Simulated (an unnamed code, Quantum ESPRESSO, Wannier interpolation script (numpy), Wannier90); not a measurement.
# Spin Hall response of PdPt, part 3 of 3

How well does PdPt turn a charge current into a spin current?

Quantum ESPRESSO and Wannier90; PBE, plane waves, spinors with spin–orbit coupling; Wannier interpolation.

So far. Step 9 (Sums over the zone): The model follows the run's bands within 1.5 eV of the Fermi energy to 3.5 meV r.m.s. and 22 meV at worst, inside the 50 and 400 meV that were set as limits. Step 9 (Sums over the zone): On the meshes from coarse to fine the spin Hall component z:xy at 300 K reads 2104, 2161 and 2222 (hbar/e) S/cm. The last step changes it by about 3 %, in the same direction as the step before and not much less, so it is still drifting.

In doubt: a PseudoDojo file used here is known to give poor structures and forces, which bears on pressures, cells, forces and phonons.

## (10) Spin Hall conductivity by postw90

Level of this step: PBE plane-wave DFT on spinors with spin-orbit coupling, PseudoDojo norm-conserving fully relativistic potentials; Wannier interpolation, rigid bands, intrinsic parts (Wannier90).

postw90 gives one component by its own formula, as a check of size and sign.

w.win

```
(the same file with)
berry = true
berry_task = shc
shc_method = qiao
berry_kmesh = 14 14 14
shc_alpha = 1
shc_beta = 2
shc_gamma = 3
kubo_adpt_smr = false
kubo_smr_fixed_en_width = 0.1
fermi_energy_min = 20.3711
fermi_energy_max = 22.3711
fermi_energy_step = 0.1
```

Launch:

```console
$ OMP_NUM_THREADS=1 mpirun -n 2 postw90.x w > shc.out
```

The log of the run:

```text
[excerpt: banners, tables of k-points and intermediate centres left out]
                                    SYSTEM
                                    ------
                              Lattice Vectors (Ang)
                    a_1     1.383401   0.798707   4.560367
                    a_2    -1.383401   0.798707   4.560367
                    a_3     0.000000  -1.597414   4.560367
                   Unit Cell Volume:      30.23338  (Ang^3)
                        Reciprocal-Space Vectors (Ang^-1)
                    b_1     2.270919   1.311116   0.459260
                    b_2    -2.270919   1.311116   0.459260
                    b_3    -0.000000  -2.622232   0.459260
 *----------------------------------------------------------------------------*
 |   Site       Fractional Coordinate          Cartesian Coordinate (Ang)     |
 +----------------------------------------------------------------------------+
 | pd   1   0.00000   0.00000   0.00000   |    0.00000   0.00000   0.00000    |
 | pt   1   0.50000   0.50000   0.50000   |    0.00000   0.00000   6.84055    |
 *----------------------------------------------------------------------------*
 *-------------------------------- POSTW90 -----------------------------------*
 |  Number of Wannier Functions               :                36             |
 |  Number of electrons per state             :                 1             |
 |  Scissor shift applied to conduction bands :             0.000             |
 |  Number of valence bands                   :       not defined             |
 |  Fermi energy     :      21 steps from   20.371 to   22.371 eV             |
 |  Output verbosity (1=low, 5=high)          :                 1             |
 |  Timing Level (1=low, 5=high)              :                 1             |
[... cut ...]
 +----------------------------------------------------------------------------+
 | Completeness relation is fully satisfied [Eq. (B1), PRB 56, 12847 (1997)]  |
 +----------------------------------------------------------------------------+
 |                  b_k Vectors (Ang^-1) and Weights (Ang^2)                  |
 |                  ----------------------------------------                  |
 |            No.         b_k(x)      b_k(y)      b_k(z)        w_b           |
 |            ---        --------------------------------     --------        |
 +----------------------------------------------------------------------------+
 |                           b_k Directions (Ang^-1)                          |
 |                           -----------------------                          |
 |            No.           x           y           z                         |
 |            ---        --------------------------------                     |
 +----------------------------------------------------------------------------+
 Reading restart information from file w.chk :
 written on   at 22:35:07 ... done
 Reading overlaps from w.mmn in get_AA_R
 Reading spin matrices from w.spn in get_SS_R : Created
 Reading spin matrices from w.spn in get_SHC_R : Created
 Reading overlaps from w.mmn in get_SHC_R
 Properties calculated in module  b e r r y
   * Spin Hall Conductivity
     Qiao's SHC (Phys.Rev.B 98.214402)
     Fermi energy scan
 Calculation started
   k-points       wall      diff
 Interpolation grid: 14 14 14
 Using fixed smearing
       fixed smearing width    0.100 eV
 Output data files related to Spin Hall conductivity:
   * w-shc-fermiscan.dat
 All done: postw90 exiting
```

Hardware: 2 MPI ranks of Arm Neoverse V2, shared host.

T = 0 K, mesh [14, 14, 14]. Spin Hall conductivity, z:xy against shift of the Fermi energy, zero at the Fermi energy typed for the model:

```csv
shift of the Fermi energy (eV),"spin Hall conductivity, z:xy ((hbar/e) S/cm)"
-1.000,148
-0.900,254
-0.800,446
-0.700,536
-0.600,1276
-0.500,1357
-0.400,1485
-0.300,2319
-0.200,2411
-0.100,2980
0.000,2188
0.100,2267
0.200,1957
0.300,1422
0.400,1433
0.500,1315
0.600,1186
0.700,1070
0.800,725
0.900,703
1.000,532
```

The scan is centred on the Fermi energy typed for the model. At zero temperature and on this coarse mesh it is a rough check: at zero shift it gives 2188, and the dense sum at 300 K gave 2222 for this component. The two also damp close pairs of states differently (0.1 and 0.02 eV), which matters where spin–orbit splittings are that small.

## (11) A check by hand

The volume an atom is 15.12 Å³, and its cube root, d = 2.47 Å, serves as a length scale. One conductance quantum over that length gives (e²/h)/d = 3.874×10⁻⁵ S / 2.47×10⁻⁸ cm = 1568 S/cm. The computed 2222 (ħ/e) × S/cm is 1.42 of that. For a sample with a resistivity of 50 μΩ cm (σ = 2×10⁴ S/cm, a value assumed for the example) the spin Hall angle, θ = (2e/ħ) σ_s/σ, would be 2 × 2222/20000 = 22 %; authors who leave out the factor 2 quote half of that.

## (12) What came out

```json
{
  "spin Hall conductivity z:xy (spin:current,field) at 300 K": "2222 (hbar/e) S/cm",
  "orbital Hall conductivity z:xy at 300 K, atom-centred L of d and f shells and p of p-block atoms": "1151 (hbar/e) S/cm",
  "Wannier functions": "36, miss along the path 3.5 meV r.m.s. near the Fermi energy"
}
```

The spin Hall conductivity z:xy is 2222 (hbar/e) S/cm, of the size found in the strongest spin Hall conductors. Within ±1.0 eV this spin Hall component is largest in size, about 2315, with the Fermi energy shifted by -0.10 eV; away from zero shift the mesh wasn't checked. Along the transition series the intrinsic spin Hall conductivity tends to be negative up to about seven s and d electrons an atom and positive beyond, following the sign of L·S. This crystal has 10, and its sign follows the trend. Only the intrinsic part is computed; wherever there are carriers, scattering adds side-jump and skew parts of either sign. The cell comes from a database of computed structures and need not be a phase that has been made.

[Logs and program files are shortened in this print: banners, set-up blocks, solver, clock and traceback lines can be left out without a mark of their own.]

[Logs are printed without paths, hosts, clocks, repeated set-up lines and the standing remarks that a program may print on its own settings, such as how far it seeks lower states.]

[Hosts, paths, dates, database ids (printed as entryN), source tags and the programs' standing remarks are cut or masked in the printed files.]

[Where a cell is said to come from a database of computed structures, the database is the Materials Project.]

[Lattice constants of own cells that a recipe calls measured were typed without a cited source.]

[This study's Quantum ESPRESSO runs used version 7.5.]
